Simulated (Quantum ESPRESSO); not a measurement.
# GaP (F-43m): phonons by level of theory, part 2 of 4

Wanted: the same phonon run on GaP (F-43m) at several levels.

Quantum ESPRESSO 7.5; DFT LDA, scalar-relativistic, plane waves, PseudoDojo norm-conserving pseudopotentials.

So far, gap on the k-mesh (eV): step 2 (a first look) 1.50; step 3 (relaxation) 1.44.

## (5) Zone-centre response

At q = 0 one unit cell holds all displacements; symmetry groups them into irreducible representations that are solved one by one. The response to a field gives ε∞ and the Born charges, which polar modes need.

Contents of ph.in:

```
phonons
&INPUTPH
  prefix = 'x'
  outdir = './tmp'
  fildyn = 'g.dyn'
  tr2_ph = 1.0d-18
  epsil  = .true.
/
0.000000000000 0.000000000000 0.000000000000
```

The run is started by

```bash
OMP_NUM_THREADS=1 mpirun -n 4 ph.x -nk 4 -in ph.in > ph.out
```

Output:

```text
[banners, grids, parts of the stress and lines that vanish by symmetry left out]
[banner, memory and clock lines left out]
Program PHONON v.7.5

     ./tmp/x.save/

     IMPORTANT: XC functional enforced from input :
     Exchange-correlation= PW
                           (   1   4   0   0   0   0   0)
     Any further DFT definition will be discarded
     Please, verify this is what you really want

     G-vector sticks info

     Reading collected, re-writing distributed wavefunctions in ./tmp/

     Number and degeneracy of irreps per q-point
       N         xq(1)         xq(2)         xq(3)   N irreps
       1   0.000000000   0.000000000   0.000000000       2
        3   3

     Calculation of q =    0.0000000   0.0000000   0.0000000

     phonons

     bravais-lattice index     =            0
     lattice parameter (alat)  =       7.1989  a.u.
     unit-cell volume          =     263.8088 (a.u.)^3
     number of atoms/cell      =            2
     number of atomic types    =            2
     kinetic-energy cut-off    =      80.0000  Ry
     charge density cut-off    =     320.0000  Ry
     convergence threshold     =      1.0E-18
     beta                      =       0.7000
     number of iterations used =            4
     Exchange-correlation= PW
                           (   1   4   0   0   0   0   0)

     celldm(1)=    7.19893  celldm(2)=    0.00000  celldm(3)=    0.00000
     celldm(4)=    0.00000  celldm(5)=    0.00000  celldm(6)=    0.00000

     crystal axes: (cart. coord. in units of alat)
               a(1) = (  0.0000  0.7071  0.7071 )
               a(2) = (  0.7071  0.0000  0.7071 )
               a(3) = (  0.7071  0.7071  0.0000 )

     reciprocal axes: (cart. coord. in units 2 pi/alat)
               b(1) = ( -0.7071  0.7071  0.7071 )
               b(2) = (  0.7071 -0.7071  0.7071 )
               b(3) = (  0.7071  0.7071 -0.7071 )

     Atoms inside the unit cell:

     Cartesian axes

     site n.  atom      mass           positions (alat units)
        1  Ga     69.7230   tau(    1) = (    0.00000    0.00000    0.00000  )
        2  P      30.9738   tau(    2) = (    0.35355    0.35355    0.35355  )

     Computing dynamical matrix for
                    q = (   0.0000000   0.0000000   0.0000000 )

     25 Sym.Ops. (with q -> -q+G )

     G cutoff =  420.0746  (  25605 G-vectors)     FFT grid: ( 45, 45, 45)
     number of k points=    29
                       cart. coord. in units 2pi/alat
        k(    1) = (   0.0000000   0.0000000   0.0000000), wk =   0.0039062
        k(    2) = (   0.0883883   0.0883883  -0.0883883), wk =   0.0312500
        k(    3) = (   0.1767767   0.1767767  -0.1767767), wk =   0.0312500
        [... further k-points left out ...]

     PseudoPot. # 1 for Ga read from file:
     ./pseudo/Ga.upf
     Pseudo is Norm-conserving + core correction, Zval = 13.0
     Using radial grid of 1858 points,  6 beta functions with:
                l(1) =   0
                l(2) =   0
                l(3) =   1
                l(4) =   1
                l(5) =   2
                l(6) =   2

     PseudoPot. # 2 for P  read from file:
     ./pseudo/P.upf
     Pseudo is Norm-conserving + core correction, Zval =  5.0
     Using radial grid of 1298 points,  6 beta functions with:
                l(1) =   0
                l(2) =   0
                l(3) =   1
                l(4) =   1
                l(5) =   2
                l(6) =   2

     Mode symmetry, T_d (-43m)  point group:

     Electric field:
     Dielectric constant
     Born effective charges as d Force / d E

     Atomic displacements:
     There are    2 irreducible representations

     Representation     1      3 modes -  To be done

     Representation     2      3 modes -  To be done

     Alpha used in Ewald sum =   2.8000

     Electric Fields Calculation

      iter #   1   av.it.:   9.0
      thresh= 1.000E-02 alpha_mix =  0.700 |ddv_scf|^2 =  1.615E-07

      iter #   2   av.it.:  16.6
      thresh= 4.019E-05 alpha_mix =  0.700 |ddv_scf|^2 =  1.184E-08

      iter #   3   av.it.:  16.5
      thresh= 1.088E-05 alpha_mix =  0.700 |ddv_scf|^2 =  1.019E-10

      iter #   4   av.it.:  17.5
      thresh= 1.010E-06 alpha_mix =  0.700 |ddv_scf|^2 =  9.077E-12

      iter #   5   av.it.:  17.1
      thresh= 3.013E-07 alpha_mix =  0.700 |ddv_scf|^2 =  3.000E-13

      iter #   6   av.it.:  15.8
      thresh= 5.477E-08 alpha_mix =  0.700 |ddv_scf|^2 =  5.546E-15

      iter #   7   av.it.:  16.7
      thresh= 7.447E-09 alpha_mix =  0.700 |ddv_scf|^2 =  1.513E-16

      iter #   8   av.it.:  17.4
      thresh= 1.230E-09 alpha_mix =  0.700 |ddv_scf|^2 =  1.752E-19

     End of electric fields calculation

          Dielectric constant in cartesian axis

          (      11.587909622      -0.000000000       0.000000000 )
          (       0.000000000      11.587909622      -0.000000000 )
          (      -0.000000000      -0.000000000      11.587909622 )

          Effective charges (d Force / dE) in cartesian axis without acoustic sum rule applied (asr)

           atom    1  Ga    Mean Z*:        2.04106
      Ex  (        2.04106        0.00000        0.00000 )
      Ey  (        0.00000        2.04106       -0.00000 )
      Ez  (        0.00000        0.00000        2.04106 )
           atom    2  P     Mean Z*:       -2.16062
      Ex  (       -2.16062       -0.00000        0.00000 )
      Ey  (       -0.00000       -2.16062       -0.00000 )
      Ez  (        0.00000       -0.00000       -2.16062 )

          Effective charges Sum: Mean:       -0.11956
             -0.11956        0.00000        0.00000
             -0.00000       -0.11956       -0.00000
              0.00000       -0.00000       -0.11956

          Effective charges (d Force / dE) in cartesian axis with asr applied:
           atom    1  Ga    Mean Z*:        2.10084
      E*x (        2.10084        0.00000        0.00000 )
      E*y (        0.00000        2.10084        0.00000 )
      E*z (       -0.00000        0.00000        2.10084 )
           atom    2  P     Mean Z*:       -2.10084
      E*x (       -2.10084       -0.00000       -0.00000 )
      E*y (       -0.00000       -2.10084       -0.00000 )
      E*z (        0.00000       -0.00000       -2.10084 )

     Representation #   1 modes #   1   2   3

     Self-consistent Calculation

      iter #   1   av.it.:   7.9
      thresh= 1.000E-02 alpha_mix =  0.700 |ddv_scf|^2 =  4.598E-08

      iter #   2   av.it.:  17.1
      thresh= 2.144E-05 alpha_mix =  0.700 |ddv_scf|^2 =  3.741E-09

      iter #   3   av.it.:  17.1
      thresh= 6.116E-06 alpha_mix =  0.700 |ddv_scf|^2 =  6.051E-11

      iter #   4   av.it.:  17.6
      thresh= 7.779E-07 alpha_mix =  0.700 |ddv_scf|^2 =  6.727E-12

      iter #   5   av.it.:  17.5
      thresh= 2.594E-07 alpha_mix =  0.700 |ddv_scf|^2 =  2.461E-14

      iter #   6   av.it.:  17.1
      thresh= 1.569E-08 alpha_mix =  0.700 |ddv_scf|^2 =  1.739E-16

[...]
End of self-consistent calculation

     Convergence has been achieved

     Representation #   2 modes #   4   5   6

     Self-consistent Calculation

[...]
iter #   3   av.it.:  17.6
      thresh= 8.680E-05 alpha_mix =  0.700 |ddv_scf|^2 =  6.711E-10

      iter #   4   av.it.:  17.5
      thresh= 2.591E-06 alpha_mix =  0.700 |ddv_scf|^2 =  1.531E-11

      iter #   5   av.it.:  17.1
      thresh= 3.913E-07 alpha_mix =  0.700 |ddv_scf|^2 =  1.992E-13

      iter #   6   av.it.:  17.0
      thresh= 4.464E-08 alpha_mix =  0.700 |ddv_scf|^2 =  5.031E-15

      iter #   7   av.it.:  16.6
      thresh= 7.093E-09 alpha_mix =  0.700 |ddv_scf|^2 =  1.634E-16

      iter #   8   av.it.:  17.2
      thresh= 1.278E-09 alpha_mix =  0.700 |ddv_scf|^2 =  2.727E-18

      iter #   9   av.it.:  17.0
      thresh= 1.651E-10 alpha_mix =  0.700 |ddv_scf|^2 =  5.286E-20

     End of self-consistent calculation

     Convergence has been achieved

     Number of q in the star =    1
     List of q in the star:
          1   0.000000000   0.000000000   0.000000000

          Dielectric constant in cartesian axis

          (      11.587909622      -0.000000000       0.000000000 )
          (       0.000000000      11.587909622      -0.000000000 )
          (      -0.000000000      -0.000000000      11.587909622 )

          Effective charges (d Force / dE) in cartesian axis without acoustic sum rule applied (asr)

           atom    1  Ga    Mean Z*:        2.04106
      Ex  (        2.04106        0.00000        0.00000 )
      Ey  (        0.00000        2.04106       -0.00000 )
      Ez  (        0.00000        0.00000        2.04106 )
           atom    2  P     Mean Z*:       -2.16062
      Ex  (       -2.16062       -0.00000        0.00000 )
      Ey  (       -0.00000       -2.16062       -0.00000 )
      Ez  (        0.00000       -0.00000       -2.16062 )

          Effective charges Sum: Mean:       -0.11956
             -0.11956        0.00000        0.00000
             -0.00000       -0.11956       -0.00000
              0.00000       -0.00000       -0.11956

          Effective charges (d Force / dE) in cartesian axis with asr applied:
           atom    1  Ga    Mean Z*:        2.10084
      E*x (        2.10084        0.00000        0.00000 )
      E*y (        0.00000        2.10084        0.00000 )
      E*z (       -0.00000        0.00000        2.10084 )
           atom    2  P     Mean Z*:       -2.10084
      E*x (       -2.10084       -0.00000       -0.00000 )
      E*y (       -0.00000       -2.10084       -0.00000 )
      E*z (        0.00000       -0.00000       -2.10084 )

     Diagonalizing the dynamical matrix

     q = (    0.000000000   0.000000000   0.000000000 )

 **************************************************************************
     freq (    1) =       0.049585 [THz] =       1.653967 [cm-1]
     freq (    2) =       0.049585 [THz] =       1.653967 [cm-1]
     freq (    3) =       0.049585 [THz] =       1.653967 [cm-1]
     freq (    4) =      10.949780 [THz] =     365.245331 [cm-1]
     freq (    5) =      10.949780 [THz] =     365.245331 [cm-1]
     freq (    6) =      10.949780 [THz] =     365.245331 [cm-1]
 **************************************************************************

     Mode symmetry, T_d (-43m)  point group:

     freq (   1-   3) =          1.7  [cm-1]   --> T_2  G_15 P_4   I+R
     freq (   4-   6) =        365.2  [cm-1]   --> T_2  G_15 P_4   I+R
```

It took 3.3 min on 4 MPI ranks of Arm Neoverse V1, shared host.

Read from the output:

```
miss of the charge sum rule                                       : 0.1196 e
largest acoustic frequency at the zone centre before the sum rule : 1.65 cm⁻¹
highest optical zone-centre mode (no LO-TO term)                  : 365.2 cm⁻¹
lowest optical zone-centre mode                                   : 365.2 cm⁻¹
mean high-frequency dielectric constant                           : 11.59
largest Born charge in size (third of the trace)                  : 2.161 e
```

Born charge (rows field, columns displacement), before the sum rule (e), principal values of the symmetric part by kind of site:

```tsv
atom	atoms with these values	low	middle	high	mean
Ga1	1	2.04	2.04	2.04	2.04
P2	1	-2.16	-2.16	-2.16	-2.16
```

In full for Ga1:

```
2.04 0.00 0.00
0.00 2.04 0.00
0.00 0.00 2.04
```

High-frequency dielectric tensor:

```
11.59  0.00  0.00
 0.00 11.59  0.00
 0.00  0.00 11.59
```

The acoustic modes at Γ come out as far as 1.6 cm⁻¹ from zero, where they should vanish, a small numerical error; the Born charges miss their sum rule by 0.12 e, too much: mesh or cutoff is short for the field response.

## (6) Modes with the sum rule

A rigid shift of the crystal must cost nothing, but grids and finite bases break this; the acoustic sum rule is imposed before the matrix is diagonalised again. With Born charges the intensities follow, and the static dielectric tensor.

Contents of dynmat.in:

```
&INPUT
  fildyn = 'g.dyn'
  asr    = 'simple'
  fileig = 'dynmat.eig'
  lperm  = .true.
/
```

The run is started by

```bash
dynmat.x -in dynmat.in > dynmat.out
```

Output:

```text
[banner, memory and clock lines left out]
Program DYNMAT v.7.5

     Reading Dynamical Matrix from file g.dyn
     ...Force constants read
     ...epsilon and Z* read
     A direction for q was not specified:TO-LO splitting will be absent

     Polarizability (A^3 units)
     multiply by 0.220785 for Clausius-Mossotti correction
        32.937683    0.000000   -0.000000
        -0.000000   32.937683   -0.000000
         0.000000   -0.000000   32.937683

     IR activities are in (D/A)^2/amu units

# mode   [cm-1]    [THz]      IR
    1      0.00    0.0000    0.0000
    2      0.00    0.0000    0.0000
    3      0.00    0.0000    0.0000
    4    365.24   10.9497    4.7479
    5    365.24   10.9497    4.7479
    6    365.24   10.9497    4.7479

Electronic dielectric permittivity tensor (relative, adimensional)
        11.587910    0.000000   -0.000000
        -0.000000   11.587910   -0.000000
         0.000000   -0.000000   11.587910

 ... with zone-center polar mode contributions
        13.529666    0.000000    0.000000
         0.000000   13.529666    0.000000
         0.000000    0.000000   13.529666
```

The job ended after 0.45 s (1 thread).

Read from the output:

```yaml
mean_static_dielectric_constant: 13.53
```

Unit eigenvectors of the mass-weighted matrix after the sum rule; no LO-TO term. Modes at Γ, with each element's share of the kinetic energy:

```tsv
mode	frequency (cm⁻¹)	symmetry	Ga %	P %
1	0.0	acoustic	69	31
2	0.0	acoustic	69	31
3	0.0	acoustic	69	31
4	365.2	T2	31	69
5	365.2	T2	31	69
6	365.2	T2	31	69
```

Displacements in mode 5 (365.2 cm⁻¹), the largest set to 1:
```
Ga1  0.00  0.00 -0.44
P2   0.00  0.00  1.00
```

Degenerate modes summed, no LO-TO term. Lines of the infrared spectrum (strongest = 100):

```tsv
position (cm⁻¹)	lines merged	label	IR intensity, relative
365	3	T2	100
```

Static dielectric tensor (ions relaxed, fixed cell):

```
13.53  0.00  0.00
 0.00 13.53  0.00
 0.00  0.00 13.53
```

The rule moves no optical mode by more than 0.1 cm⁻¹.

## (7) The LO-TO splitting (1 0 0)

A longitudinal polar mode sets up a macroscopic field that stiffens it; the term hangs on the direction from which q goes to zero.

Contents of dynmat.in:

```
&INPUT
  fildyn = 'g.dyn'
  asr    = 'simple'
  fileig = 'dynmat.eig'
  q(1)   = 1.0
  q(2)   = 0.0
  q(3)   = 0.0
/
```

The run is started by

```bash
dynmat.x -in dynmat.in > dynmat.out
```

Output:

```text
[banner, memory and clock lines left out]
Program DYNMAT v.7.5

     Reading Dynamical Matrix from file g.dyn
     ...Force constants read
     ...epsilon and Z* read

     Polarizability (A^3 units)
     multiply by 0.220785 for Clausius-Mossotti correction
        32.937683    0.000000   -0.000000
        -0.000000   32.937683   -0.000000
         0.000000   -0.000000   32.937683

     IR activities are in (D/A)^2/amu units

# mode   [cm-1]    [THz]      IR
    1     -0.00   -0.0000    0.0000
    2      0.00    0.0000    0.0000
    3      0.00    0.0000    0.0000
    4    365.24   10.9497    4.7479
    5    365.24   10.9497    4.7479
    6    394.66   11.8316    4.7479
```

The job ended after 0.45 s (1 thread).

Numbers from this step:

```
highest mode moved by the LO-TO term : 394.7 cm⁻¹
```

Zone-centre frequencies as printed; negative means imaginary. Modes:

```tsv
mode	frequency (cm⁻¹)
1	0
2	0
3	0
4	365.2
5	365.2
6	394.7
```

The field moves one mode, from 365 to 395 cm⁻¹; the others stay.

## (8) Relaxing the cell and atoms, PBE, PseudoDojo NC

Each level has its own equilibrium cell, and frequencies belong to that cell.

The potential files change with the level, under the same file names as before.

This step: DFT PBE, scalar-relativistic, plane waves, PseudoDojo norm-conserving pseudopotentials (Quantum ESPRESSO 7.5).

Contents of relax.in:

```
&CONTROL
  calculation   = 'vc-relax'
  prefix        = 'x'
  outdir        = './tmp'
  pseudo_dir    = './pseudo'
  tprnfor       = .true.
  tstress       = .true.
  forc_conv_thr = 2.0d-05
  etot_conv_thr = 1.0d-07
  nstep         = 40
/
&SYSTEM
  ibrav       = 0
  nat         = 2
  ntyp        = 2
  ecutwfc     = 96
  occupations = 'fixed'
  nbnd        = 11
/
&ELECTRONS
  conv_thr         = 1.0d-11
  mixing_beta      = 0.7
  electron_maxstep = 100
/
&IONS
/
&CELL
  press_conv_thr = 0.2
/
ATOMIC_SPECIES
 Ga     69.7230  Ga.upf
 P      30.9738  P.upf
CELL_PARAMETERS angstrom
     0.000000000    2.693731026    2.693731026
     2.693731026    0.000000000    2.693731026
     2.693731026    2.693731026    0.000000000
ATOMIC_POSITIONS crystal
 Ga     0.000000000   0.000000000   0.000000000
 P      0.250000000   0.250000000   0.250000000
K_POINTS automatic
 8 8 8 0 0 0
```

The run is started by

```bash
OMP_NUM_THREADS=1 mpirun -n 4 pw.x -nk 4 -in relax.in > relax.out
```

Output:

```text
[banners, grids, parts of the stress and lines that vanish by symmetry left out]
[banner, memory and clock lines left out]
Program PWSCF v.7.5

[...]
kinetic-energy cutoff     =      96.0000  Ry
     charge density cutoff     =     384.0000  Ry
     scf convergence threshold =      1.0E-11
[...]
energy convergence thresh.=      1.0E-07
     force convergence thresh. =      2.0E-05
     press convergence thresh. =      2.0E-01
     Exchange-correlation= PBE
                           (   1   4   3   4   0   0   0)
[...]
24 Sym. Ops. (no inversion) found
[...]
number of k points=    29
[...]
End of self-consistent calculation
[...]
highest occupied, lowest unoccupied level (ev):     8.0806    9.6615
!    total energy              =    -166.85464886 Ry
[...]
convergence has been achieved in  11 iterations
[...]
kinetic-energy cutoff     =      96.0000  Ry
     charge density cutoff     =     384.0000  Ry
     scf convergence threshold =      1.0E-13
[...]
press convergence thresh. =      2.0E-01
     Exchange-correlation= PBE
                           (   1   4   3   4   0   0   0)
[...]
24 Sym. Ops. (no inversion) found
[...]
number of k points=    29
[...]
End of self-consistent calculation
[...]
highest occupied, lowest unoccupied level (ev):     7.2041    8.7629
!    total energy              =    -166.85809712 Ry
[...]
convergence has been achieved in  12 iterations
[...]
atom    1 type  1   force =     0.00000000   -0.00000000    0.00000000
     atom    2 type  2   force =     0.00000000    0.00000000    0.00000000
     Total force =     0.000000     Total SCF correction =     0.000000
[...]
total   stress  (Ry/bohr**3)                   (kbar)     P=        0.01
[...]
XML data file, charge density, pseudopotentials, collected wavefunctions
```

It took 44 s on 4 MPI ranks; 2.9 min of CPU time.

Step by step:

```tsv
step	energy less that of the first step (eV)	largest force (eV/Å)	pressure (GPa)	volume (Å³)
1	0.0000	0.0000	5.93	39.09
2	-0.0331	0.0000	3.04	40.29
3	-0.0467	0.0000	0.30	41.62
4	-0.0468	0.0000	0.02	41.77
5	-0.0468	0.0000	0.00	41.78
6	-0.0469	0.0000	0.00	41.78
```

```tsv
conventional cell, symmetrised	before	after	change
a (Å)	5.387	5.508	+2.2 %
b (Å)	5.387	5.508	+2.2 %
c (Å)	5.387	5.508	+2.2 %
volume (Å³/atom)	19.55	20.89	+6.9 %
```

Final coordinates:

```
CELL_PARAMETERS angstrom
0.00000 2.75413 2.75413
2.75413 0.00000 2.75413
2.75413 2.75413 0.00000
ATOMIC_POSITIONS crystal
Ga 0.00000 0.00000 0.00000
P 0.25000 0.25000 0.25000
```

This step gave:

* volume per atom: 20.89 Å³
* pressure: 0.001 GPa
* gap on the k-mesh: 1.559 eV

The volume changes by +6.9 % from the cell with which this run began.

## (9) Ground state, PBE, PseudoDojo NC

Contents of scf.in:

```
&CONTROL
  calculation = 'scf'
  prefix      = 'x'
  outdir      = './tmp'
  pseudo_dir  = './pseudo'
  tprnfor     = .true.
  tstress     = .true.
/
&SYSTEM
  ibrav       = 0
  nat         = 2
  ntyp        = 2
  ecutwfc     = 80.0
  occupations = 'fixed'
  nbnd        = 11
/
&ELECTRONS
  conv_thr         = 1.0d-12
  mixing_beta      = 0.7
  electron_maxstep = 100
/
ATOMIC_SPECIES
 Ga     69.7230  Ga.upf
 P      30.9738  P.upf
CELL_PARAMETERS angstrom
     0.000000000    2.754131285    2.754131285
     2.754131285    0.000000000    2.754131285
     2.754131285    2.754131285    0.000000000
ATOMIC_POSITIONS crystal
 Ga     0.000000000   0.000000000   0.000000000
 P      0.250000000   0.250000000   0.250000000
K_POINTS automatic
 8 8 8 0 0 0
```

The run is started by

```bash
OMP_NUM_THREADS=1 mpirun -n 4 pw.x -nk 4 -in scf.in > scf.out
```

Output:

```text
[banners, grids, parts of the stress and lines that vanish by symmetry left out]
[banner, memory and clock lines left out]
Program PWSCF v.7.5

[...]
kinetic-energy cutoff     =      80.0000  Ry
     charge density cutoff     =     320.0000  Ry
     scf convergence threshold =      1.0E-12
[...]
Exchange-correlation= PBE
                           (   1   4   3   4   0   0   0)
[...]
24 Sym. Ops. (no inversion) found
[...]
number of k points=    29
[...]
End of self-consistent calculation
[...]
highest occupied, lowest unoccupied level (ev):     7.2042    8.7630
!    total energy              =    -166.85805821 Ry
[...]
convergence has been achieved in  12 iterations
[...]
atom    1 type  1   force =     0.00000000   -0.00000000   -0.00000000
     atom    2 type  2   force =    -0.00000000    0.00000000    0.00000000
     Total force =     0.000000     Total SCF correction =     0.000000
[...]
total   stress  (Ry/bohr**3)                   (kbar)     P=       -0.24
[...]
XML data file, charge density, pseudopotentials, collected wavefunctions
```

The job ended after 9.3 s (4 MPI ranks).

Read from the output:

* pressure: -0.02400 GPa

[end of part 2 of 4]

[Host names and launcher messages were left out of these logs when they were recorded.]

[Logs are printed without paths, hosts, clocks, repeated set-up lines and the standing remarks that a program may print on its own settings, such as how far it seeks lower states.]

[Hosts, paths, dates, database ids (printed as entryN), source tags and the programs' standing remarks are cut or masked in the printed files.]
